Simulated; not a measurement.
# Grüneisen parameters and expansion of EuS (Fm-3m), part 3 of 5

Wanted: mode Grüneisen parameters of EuS and a free-energy fit over volumes.

DFT PBEsol, scalar-relativistic, plane waves, PAW.

So far. Step 2 (A first coarse run): The start is under -5.5 GPa at this level and looks like a metal on this mesh. Step 5 (Tight relaxation): The residual pressure is 0.0031 GPa, small enough for phonons.

The database entry behind the starting cell differs from later determinations by our own check (0.1 to 0.3 % short, probably kX units), so it need not match the best structure at ambient conditions.

### 6. Lattice dynamics at this volume, V/V0 1

Phonons at this volume give one point of F(V, T); meshes stay fixed along the series.

File input.yaml:

```yaml
crystal:
  lattice:
    - [0.0, 2.8623869504, 2.8623869504]
    - [2.8623869504, 0.0, 2.8623869504]
    - [2.8623869504, 2.8623869504, 0.0]
  atoms:
    - { symbol: Eu, position: [0.0, 0.0, 0.0], spin: 7.32 }
    - { symbol: S, position: [0.5, 0.5, 0.5] }
kpoints:
  mp_grid: { grid: [12, 12, 12] }
hamiltonian:
  xc: pbesol
scf:
  occupations: { method: gaussian, width: 0.15 }
  lower_state_search: "off"
output:
  eigenvalues: true
  populations: true
magnetization:
  spin_polarized: true
phonons:
  method: dfpt
  qmesh: [4, 4, 4]
  temperatures: { t_max: 1000, t_step: 50 }
  qpath:
    path:
      - [[0.0, 0.0, 0.0], [0.5, 0.0, 0.5], [0.625, 0.25, 0.625]]
      - [[0.375, 0.375, 0.75], [0.0, 0.0, 0.0], [0.5, 0.5, 0.5], [0.5, 0.25, 0.75], [0.5, 0.0, 0.5]]
    npoints: 10
```

Launch:

```bash
$ dft run input.yaml --threads 8 --pin off --max-ram 16384MiB --backend cpu --events-out ev --progress --plain --runs-dir out
```

Numbers of over 12 decimals in the logs are rounded to 6 here.

The program printed:

```text
[...]
Crystal: 2 atoms, lattice volume = 46.905 Å³
Basis set: ecut = 420 eV, 941 PW (Γ), exchange–correlation on 60×60×60 points (8 copies of the dense FFT grid, shifted against one another)
Bands: 20, of which v1, the nominal top of the filled ones, is band 12 counted from 1 (11 counted from 0)
Symmetry: 48 space group operations
k-points: 72 of 1728
[...]
Starting moments: Σ|m| = 7.32 μB on 1 of 2 sites
[...]
SCF iter   1: F=—  HF=-9551.729305 eV  |F-HF|=—  |Δ(HF+E_count)|=         —  Δρ=2.77e-1 (↑2.77e-1 ↓2.17e-1)  dr2=2.01e0  dr2_m=2.61e1  M=7.000 μB ∫|m|=7.253 μB  β_m=1.00  ethr=3.10e-3  ⟨swp⟩=5.1  Hψ=14055  notcnv=0
[...]
SCF iter  18: F=-9553.846778 eV  HF=-9553.846778 eV  |F-HF|=1.82e-12  |Δ(HF+E_count)|=  9.09e-12  Δρ=5.74e-8 (↑5.74e-8 ↓3.07e-8)  dr2=1.98e-12  dr2_m=6.04e-13  M=6.909 μB ∫|m|=7.040 μB  ethr=1.00e-12  ⟨swp⟩=10.4  Hψ=14990  notcnv=0
SCF 1 converged in 18 iterations: F = -9553.846778 eV  dr2 = 1.98e-12
[...]
SCF iter   4: F=-9553.846778 eV  HF=-9553.846778 eV  |F-HF|=7.28e-12  |Δ(HF+E_count)|=    0.00e0  Δρ=8.71e-8 (↑8.71e-8 ↓1.73e-8)  dr2=5.57e-12  dr2_m=7.46e-13  M=6.909 μB ∫|m|=7.040 μB  ethr=1.00e-12  ⟨swp⟩=2.5  Hψ=5043  notcnv=0
SCF 2 converged in 4 iterations: F = -9553.846778 eV  dr2 = 5.57e-12
phonons: the bands overlap, so this run is a metal and interpolates without the dipole-dipole term. If the crystal is really an insulator or semiconductor, its LO-TO splitting is missing
NSCF: frozen V_eff on 72 k-points
[...]
DFPT response loops at q = (0, 0, 0) (fractional): preconditioner auto → Kerker (q_TF=auto, 2.423 Å⁻¹) (partly filled bands, converged f_vac=0.000); β = 1.00, the filter's whole step (`scf.mixing.beta` (0.30) is not read by the response loops under this deck's `scf.mixing.preconditioner`; to damp them name `kerker` or `kerker_dos`, under which they read `scf.mixing.beta`, and type it under 1.00, their step now; both keys bind the ground state too); Broyden in place of MSR1
[...]
SCF converged after 18 iterations
Magnetization: 6.9089 μB (14.9544 up, 8.0456 down)
Absolute magnetization: 7.0397 μB (∫|ρ↑−ρ↓|, with the PAW one-centre terms)
[...]
Per-site moments (μB) at R_I (Å): [(6.651221, 1.18073461704), (-0.057713, 1.18073461704)]
Free energy (F): -9553.846778 eV
[...]
Internal energy: -9553.831560 eV  (E = F + TS)
E sigma→0 (E₀):  -9553.839169 eV
Entropy (-TS):   -0.015218 eV (-7.609 meV/atom)
Fermi energy:    11.641757 eV
[...]
--- Band table (eV; the first three rows and the last of 144) ---
  k-point 0 ↑: bands = [... 8 lower, 11.1503, 11.3527, 11.3527, 11.3527, 11.7988, 11.7988, 11.7988, 12.6208, ... 4 higher]
  k-point 1 ↑: bands = [... 8 lower, 11.1425, 11.3319, 11.3319, 11.3531, 11.6326, 11.6765, 11.6765, 12.7517, ... 4 higher]
  k-point 2 ↑: bands = [... 8 lower, 11.1232, 11.2873, 11.2873, 11.3541, 11.4600, 11.5023, 11.5023, 12.9455, ... 4 higher]
  k-point 71 ↓: bands = [... 8 lower, 13.8261, 13.8261, 15.7803, 15.7838, 15.7838, 15.8231, 15.9712, 16.3078, ... 4 higher]
--- Phonons (Γ-DFPT): 2 representative perturbations + reference (Σ response iterations 6) ---
  ASR residual: 1.028e-5 → 0.000e0 eV/Å²; symmetrization residual: 4.738e-6 eV/Å²
  ASR residual per site (eV/Å²): 3.84e-6 1.03e-5
  Γ frequencies (cm⁻¹): 0.00 0.00 0.00 222.20 222.20 222.20
--- Phonons (arbitrary-q DFPT): 8 irreducible q on the 4×4×4 mesh ---
  q = [0.0000, 0.0000, 0.0000] (star 1, of the zone-centre solve; hermiticity 1.97e-6, symmetrization 3.98e-12): -0.00 0.00 0.00 222.20 222.20 222.20
  q = [0.0000, 0.0000, 0.2500] (star 8, 2 solved perturbations on 936 of 1728 k-point pairs; hermiticity 7.55e-7, symmetrization 7.77e-13): 68.38 68.38 89.07 223.02 223.02 241.83
[...]
q = [0.0000, 0.2500, 0.2500] (star 6, 4 solved perturbations in 1608 linear systems a pass and spin channel, the states on 510 of 1728 k-point pairs; hermiticity 1.04e-6, symmetrization 2.80e-13): 55.40 55.40 105.17 223.55 223.55 241.66
[...]
sum rule: each row above includes the acoustic sum rule's correction from the zone centre's row sums; it moved no ω² by more than (0.30 cm⁻¹)²
  mesh force constants: q→R imaginary residual 4.12e-18; ASR residual 1.028e-5 → 0.000e0 eV/Å²; symmetrization residual 4.441e-15 eV/Å²
  interpolated dispersion: 62 rows × 6 modes
  density of states and harmonic sums: on the 20×20×20 q-mesh, interpolated from the force constants of a 4×4×4 supercell (no non-analytic term)
  largest difference from the sums on the solved wave vectors: F 1.37e-2 eV, S 1.77e-5 and C_V 4.01e-6 eV/K
  zero-point energy: 0.060525 eV/cell   skipped modes (ω ≤ 0): 3   left out of the sums: 6.25e-5 of the cell's modes: C_V's classical limit lies that fraction below 3 k_B per atom; for a crystal, a wire or a layer, F and S can be off by more, and a phonons.interpolated_qmesh denser along its periods is the remedy for the sampling
--- Löwdin populations: 2 sites ---
  site symbol       q [e]    m [muB]
     0     Eu     16.8894     6.9954
     1      S      6.0746    -0.1019
  spilling = 0.001563 (of n_electrons = 23.000000)
```

Run time: 6.2 min. Hardware: 8 threads of Arm Neoverse V1, shared host; peak memory 6.5 GiB.

This step gave:

| Property | Result |
| --- | --- |
| Γ frequencies | 0, 0, 0, 222.2, 222.2, 222.2 cm⁻¹ (negative: imaginary) |
| lowest frequency on the path | 0 cm⁻¹ |
| zero-point energy | 0.06053 eV/cell |
| point group | m-3m |
| highest frequency | 255.2 cm⁻¹ |
| Debye temperature from the second moment | 330 K |

No LO-TO term. Phonon branches along the path, in cm⁻¹:

```csv
point,branch 1,branch 2,branch 3,branch 4,branch 5,branch 6
Γ,0,0,0,222,222,222
halfway,55,55,105,224,224,242
X,80,80,107,225,225,240
halfway,84,88,105,225,230,239
U,93,100,107,226,236,239
jump to K,93,100,107,226,236,239
halfway,61,84,106,225,225,244
Γ,0,0,0,222,222,222
halfway,68,68,89,223,223,242
L,95,95,136,226,226,255
halfway,96,96,123,227,230,248
W,94,94,112,232,232,238
halfway,84,98,104,227,232,238
X,80,80,107,225,225,240
```

The phonon branches as a text plot (rows in cm⁻¹):

```
    250 |                   ****             ***********
    239 |    ***************    **         **           *********
    229 | ***  ***********************   **  ********************
    218 |******                   ***********
    207 |
    197 |
    186 |
    175 |
    165 |
    154 |
    144 |
    133 |                                       *****
    122 |                  *****               *     ***
    112 |       *******   *                   *         ****   **
    101 |      *       ******** *            *      ****   ****
     90 |    **        ******  * *          * *******   *******
     80 |   *     ******     ** *            *                ***
     69 |        *             * ***       **
     58 |  *   **               * **      **
     48 |    **                  *  *     *
     37 |   *                     ***    *
     27 | **                        **   *
     16 | *                          *  *
      5 |*                            **
         Γ           X  U|K            Γ         L        W     X
```

The phonon density of states has structure finer than the step of the table below, so its rows give means over 10 cm⁻¹, whole bins alone (the curve runs from 1 to 255 cm⁻¹). Peaks (cm⁻¹: height): 97.0: 0.141, 113.0: 0.0557, 227.0: 0.284, 243.0: 0.0838.

Tetrahedra on 20 20 20, mean over bins of 2 cm⁻¹. The phonon density of states by wavenumber; means over each step:

wavenumber (cm⁻¹), phonon density of states (1/cm⁻¹/cell) and a bar:
```
       10      0.000 
       20      0.001 
       30      0.002 
       40      0.004 #
       50      0.007 ##
       60      0.013 ###
       70      0.021 ####
       80      0.041 ########
       90      0.072 ###############
      100      0.054 ###########
      110      0.037 ########
      120      0.036 #######
      130      0.010 ##
      140      0.000 
      150      0.000 
      160      0.000 
      170      0.000 
      180      0.000 
      190      0.000 
      200      0.000 
      210      0.000 
      220      0.055 ###########
      230      0.147 ##############################
      240      0.053 ###########
      250      0.044 #########
```

Harmonic. Thermo, by row:

```csv
T (K),F_vib (meV/atom),S (J/mol-atom/K),C_V (J/mol-atom/K)
0,30.26,0,0
50,29.66,3.935,7.836
100,25.5,12.15,16.01
150,17.24,19.5,20.01
200,5.52,25.55,21.92
250,-9.06,30.56,22.93
300,-26.02,34.8,23.51
350,-45.02,38.45,23.88
400,-65.8,41.66,24.12
450,-88.13,44.51,24.29
500,-111.9,47.07,24.41
550,-136.9,49.4,24.5
600,-163,51.54,24.57
650,-190.3,53.51,24.62
700,-218.5,55.33,24.67
750,-247.6,57.03,24.7
800,-277.6,58.63,24.73
850,-308.3,60.13,24.75
900,-339.9,61.55,24.77
950,-372.1,62.89,24.79
1000,-405,64.16,24.81
```

The modes has structure finer than the step of the table below, so its rows give means over 10 cm⁻¹, whole bins alone (the curve runs from -10 to 273 cm⁻¹). Peaks (cm⁻¹: height): Eu 94.9: 0.104, 114.5: 0.0476, 224.7: 0.0153; S 226.5: 0.222, 244.3: 0.0743.

Phonopy on the run's constants, 17x17x17 mesh, Gaussian sigma 2.0 cm⁻¹. The modes by wavenumber; means over each step; values in 1/cm⁻¹/cell:

```csv
wavenumber (cm⁻¹),Eu,S
0,5.0e-5,1.1e-5
10,1.4e-4,2.7e-5
20,7.5e-4,1.5e-4
30,0.00199,3.8e-4
40,0.00370,6.5e-4
50,0.00638,0.00101
60,0.0112,0.00155
70,0.0190,0.00221
80,0.0377,0.00345
90,0.0692,0.00348
100,0.0530,0.00173
110,0.0343,0.00102
120,0.0346,7.3e-4
130,0.0110,1.7e-4
140,5.6e-4,2.9e-6
150,0,0
160,0,0
170,0,0
180,0,0
190,0,0
200,0,0
210,1.0e-6,6.5e-6
220,0.00541,0.0566
230,0.00833,0.130
240,0.00203,0.0526
250,8.4e-4,0.0426
260,1.4e-5,0.00148
```

No LO-TO term. The modes at Γ (shares of kinetic energy by element, %):

```csv
mode,frequency (cm⁻¹),symmetry,Eu %,S %
1,0.0,T1u,83,17
2,0.0,T1u,83,17
3,0.0,T1u,83,17
4,222.2,T1u,17,83
5,222.2,T1u,17,83
6,222.2,T1u,17,83
```

Displacements in mode 5 (222.2 cm⁻¹), the largest set to 1:
```
Eu1 -0.21  0.00  0.00
S2   1.00  0.00  0.00
```

No mode is imaginary beyond numerical noise at the solved wavevectors.

### 7. Single point at a scaled cell, V/V0 1.015

Symmetry fixes every atom, so a single point at the scaled cell gives the energy and pressure of this member.

The cell differs from the one that the last finished run ended in (a 4.048 → 4.068 Å, b 4.048 → 4.068 Å, c 4.048 → 4.068 Å).

input.yaml, the sections that differ from step 6:

```yaml
crystal:
  lattice:
    - [0.0, 2.8766279159, 2.8766279159]
    - [2.8766279159, 0.0, 2.8766279159]
    - [2.8766279159, 2.8766279159, 0.0]
  atoms:
    - { symbol: Eu, position: [0.0, 0.0, 0.0], spin: 7.32 }
    - { symbol: S, position: [0.5, 0.5, 0.5] }
output:
  forces: true
  stress: true
  eigenvalues: true
  populations: true
# kpoints, hamiltonian, scf, magnetization: as in step 6
# phonons: removed
```

The program printed:

```text
[...]
Crystal: 2 atoms, lattice volume = 47.608 Å³
Basis set: ecut = 420 eV, 941 PW (Γ), exchange–correlation on 60×60×60 points (8 copies of the dense FFT grid, shifted against one another)
Bands: 20, of which v1, the nominal top of the filled ones, is band 12 counted from 1 (11 counted from 0)
Symmetry: 48 space group operations
[...]
k-points: 72 of 1728
[...]
Starting moments: Σ|m| = 7.32 μB on 1 of 2 sites
[...]
SCF iter   1: F=—  HF=-9551.747694 eV  |F-HF|=—  |Δ(HF+E_count)|=         —  Δρ=2.77e-1 (↑2.77e-1 ↓2.16e-1)  dr2=2.11e0  dr2_m=2.63e1  M=7.000 μB ∫|m|=7.255 μB  β_m=1.00  ethr=3.10e-3  ⟨swp⟩=5.1  Hψ=14012  notcnv=0
[...]
SCF iter  15: F=-9553.844865 eV  HF=-9553.844865 eV  |F-HF|=2.03e-9  |Δ(HF+E_count)|=   2.71e-8  Δρ=2.99e-6 (↑2.99e-6 ↓1.73e-6)  dr2=4.82e-9  dr2_m=1.08e-9  M=6.918 μB ∫|m|=7.049 μB  ethr=1.84e-10  ⟨swp⟩=2.3  Hψ=8553  notcnv=0
SCF 1 converged in 15 iterations: F = -9553.844865 eV  dr2 = 4.82e-9
[...]
SCF converged after 15 iterations
an eigenvalue changed by more than its tolerance at an iteration that met the thresholds in force, so the SCF went on 1 time: the last check found none over its tolerance
Magnetization: 6.9176 μB (14.9588 up, 8.0412 down)
Absolute magnetization: 7.0487 μB (∫|ρ↑−ρ↓|, with the PAW one-centre terms)
[...]
Per-site moments (μB) at R_I (Å): [(6.663532, 1.186609), (-0.058015, 1.186609)]
Free energy (F): -9553.844865 eV
[...]
Internal energy: -9553.829636 eV  (E = F + TS)
E sigma→0 (E₀):  -9553.837250 eV
Entropy (-TS):   -0.015229 eV (-7.615 meV/atom)
Fermi energy:    11.448479 eV
[...]
--- Stress (GPa, compression-positive) ---
       -0.863744      -0.000000       0.000000
        0.000000      -0.863744       0.000000
        0.000000       0.000000      -0.863744
  P = ⅓ Tr σ = -0.8637 GPa (-8.637 kbar)
--- Band table (eV; the first three rows and the last of 144) ---
  k-point 0 ↑: bands = [... 8 lower, 10.9639, 11.1605, 11.1605, 11.1605, 11.5890, 11.5890, 11.5890, 12.4398, ... 4 higher]
  k-point 1 ↑: bands = [... 8 lower, 10.9567, 11.1406, 11.1406, 11.1609, 11.4308, 11.4738, 11.4738, 12.5567, ... 4 higher]
  k-point 2 ↑: bands = [... 8 lower, 10.9388, 11.0976, 11.0976, 11.1619, 11.2651, 11.3067, 11.3067, 12.7384, ... 4 higher]
  k-point 71 ↓: bands = [... 8 lower, 13.6360, 13.6360, 15.5930, 15.5985, 15.5985, 15.6233, 15.7815, 16.1051, ... 4 higher]
--- Löwdin populations: 2 sites ---
  site symbol       q [e]    m [muB]
     0     Eu     16.8702     7.0034
     1      S      6.0939    -0.1011
  spilling = 0.001561 (of n_electrons = 23.000000)
```

It took 3.2 s on 8 threads; peak memory 0.47 GiB; 17 s of CPU time.

This step gave:

| Item | Value |
| --- | --- |
| magnetization | 6.918 μB |
| absolute magnetization | 7.049 μB |
| site moments | 6.664, -0.05801 μB |
| pressure | -0.8637 GPa |
| volume per atom | 23.80 Å³/atom |

The cell carries a net spin moment of 6.92 μB and an absolute one of 7.05 μB.

### 8. Lattice dynamics at this volume, V/V0 1.015

Phonons at this volume give one point of F(V, T); meshes stay fixed along the series.

input.yaml, the sections that differ from step 7:

```yaml
crystal:
  lattice:
    - [0.0, 2.8766279159, 2.8766279159]
    - [2.8766279159, 0.0, 2.8766279159]
    - [2.8766279159, 2.8766279159, 0.0]
  atoms:
    - { symbol: Eu, position: [0.0, 0.0, 0.0], spin: 7.33 }
    - { symbol: S, position: [0.5, 0.5, 0.5] }
output:
  eigenvalues: true
  populations: true
phonons:
  method: dfpt
  qmesh: [4, 4, 4]
  temperatures: { t_max: 1000, t_step: 50 }
  qpath:
    path:
      - [[0.0, 0.0, 0.0], [0.5, 0.0, 0.5], [0.625, 0.25, 0.625]]
      - [[0.375, 0.375, 0.75], [0.0, 0.0, 0.0], [0.5, 0.5, 0.5], [0.5, 0.25, 0.75], [0.5, 0.0, 0.5]]
    npoints: 10
# kpoints, hamiltonian, scf, magnetization: as in step 7
```

The program printed:

```text
[...]
Crystal: 2 atoms, lattice volume = 47.608 Å³
Basis set: ecut = 420 eV, 941 PW (Γ), exchange–correlation on 60×60×60 points (8 copies of the dense FFT grid, shifted against one another)
Bands: 20, of which v1, the nominal top of the filled ones, is band 12 counted from 1 (11 counted from 0)
Symmetry: 48 space group operations
k-points: 72 of 1728
[...]
ASR residual per site (eV/Å²): 7.30e-5 9.69e-6
  Γ frequencies (cm⁻¹): 0.00 0.00 0.00 215.20 215.20 215.20
--- Phonons (arbitrary-q DFPT): 8 irreducible q on the 4×4×4 mesh ---
[...]
interpolated dispersion: 62 rows × 6 modes
[...]
--- Löwdin populations: 2 sites ---
  site symbol       q [e]    m [muB]
     0     Eu     16.8702     7.0034
     1      S      6.0939    -0.1011
  spilling = 0.001561 (of n_electrons = 23.000000)
[key lines of the parts left out:]
SCF converged after 18 iterations
Magnetization: 6.9176 μB (14.9588 up, 8.0412 down)
Free energy (F): -9553.844865 eV
Fermi energy:    11.448486 eV
```

Elapsed: 6.2 min, on 8 threads; peak memory 6.6 GiB.

No LO-TO term. Phonon branches along the path, in cm⁻¹:

```csv
point,branch 1,branch 2,branch 3,branch 4,branch 5,branch 6
Γ,0,0,0,215,215,215
halfway,55,55,102,217,217,236
X,79,79,106,219,219,234
halfway,83,87,104,219,224,233
U,90,99,105,220,230,233
jump to K,90,99,105,220,230,233
halfway,61,81,104,218,219,239
Γ,0,0,0,215,215,215
halfway,66,66,88,217,217,237
L,92,92,133,220,220,250
halfway,93,94,121,221,224,243
W,93,93,109,226,226,232
halfway,83,96,102,221,226,232
X,79,79,106,219,219,234
```

The phonon branches as a text plot (rows in cm⁻¹):

```
    245 |                   ****             ***********
    235 |    ***************    **         **           *********
    224 |  **         *********** ***    **    ******************
    214 |****************       ***************                 *
    203 |
    193 |
    183 |
    172 |
    162 |
    151 |
    141 |
    130 |                                       *****
    120 |                   ****               *     ***
    110 |       *******   **                  *         ****   **
     99 |      *       ******   *            *        ***  ****
     89 |    **        ********* *          *  ****************
     78 |   *     ******     ** *            **               ***
     68 |       **             * ***       **
     57 |  *   *                * **      **
     47 |    **                  *  *     *
     37 |   *                     ***    *
     26 | **                        **   *
     16 | *                          *  *
      5 |*                            **
         Γ           X  U|K            Γ         L        W     X
```

No mode is imaginary beyond numerical noise at the solved wavevectors. The highest zone-centre mode (no LO–TO term) moved by -3.2 % for a volume change of +1.5 %.

### 9. Single point at a scaled cell, V/V0 0.985

Symmetry fixes every atom, so a single point at the scaled cell gives the energy and pressure of this member.

The cell differs from the one that the last finished run ended in (a 4.068 → 4.028 Å, b 4.068 → 4.028 Å, c 4.068 → 4.028 Å).

input.yaml, the sections that differ from step 8:

```yaml
crystal:
  lattice:
    - [0.0, 2.8480028536, 2.8480028536]
    - [2.8480028536, 0.0, 2.8480028536]
    - [2.8480028536, 2.8480028536, 0.0]
  atoms:
    - { symbol: Eu, position: [0.0, 0.0, 0.0], spin: 7.32 }
    - { symbol: S, position: [0.5, 0.5, 0.5] }
output:
  forces: true
  stress: true
  eigenvalues: true
  populations: true
  write_density: true
  write_potential: true
  elf: true
  volumetric_format: npy
# kpoints, hamiltonian, scf, magnetization: as in step 8
# phonons: removed
```

The program printed:

```text
[...]
Crystal: 2 atoms, lattice volume = 46.201 Å³
Basis set: ecut = 420 eV, 893 PW (Γ), exchange–correlation on 54×54×54 points (8 copies of the dense FFT grid, shifted against one another)
Bands: 20, of which v1, the nominal top of the filled ones, is band 12 counted from 1 (11 counted from 0)
Symmetry: 48 space group operations
[...]
k-point 2 ↑: bands = [... 8 lower, 11.3135, 11.4833, 11.4833, 11.5528, 11.6612, 11.7043, 11.7043, 13.1582, ... 4 higher]
  k-point 71 ↓: bands = [... 8 lower, 14.0216, 14.0216, 15.9737, 15.9754, 15.9754, 16.0280, 16.1675, 16.5178, ... 4 higher]
--- Löwdin populations: 2 sites ---
  site symbol       q [e]    m [muB]
     0     Eu     16.9091     6.9880
     1      S      6.0548    -0.1028
  spilling = 0.001566 (of n_electrons = 23.000000)
[key lines of the parts left out:]
SCF converged after 15 iterations
Magnetization: 6.9008 μB (14.9504 up, 8.0496 down)
Free energy (F): -9553.844716 eV
Fermi energy:    11.841971 eV
P = ⅓ Tr σ = 0.9488 GPa (9.488 kbar)
```

It took 2.6 s on 8 threads; peak memory 0.46 GiB.

The cell carries a net spin moment of 6.90 μB and an absolute one of 7.03 μB.

(Continued in part 4 of 5.)

[Logs are printed without paths, hosts, clocks, repeated set-up lines and the standing remarks that a program may print on its own settings, such as how far it seeks lower states.]

[Hosts, paths, dates, database ids (printed as entryN), source tags and the programs' standing remarks are cut or masked in the printed files.]

[A step with changed settings may run another functional than the one named; its input shows which.]

[Of the runs on displaced cells, only some may be shown.]
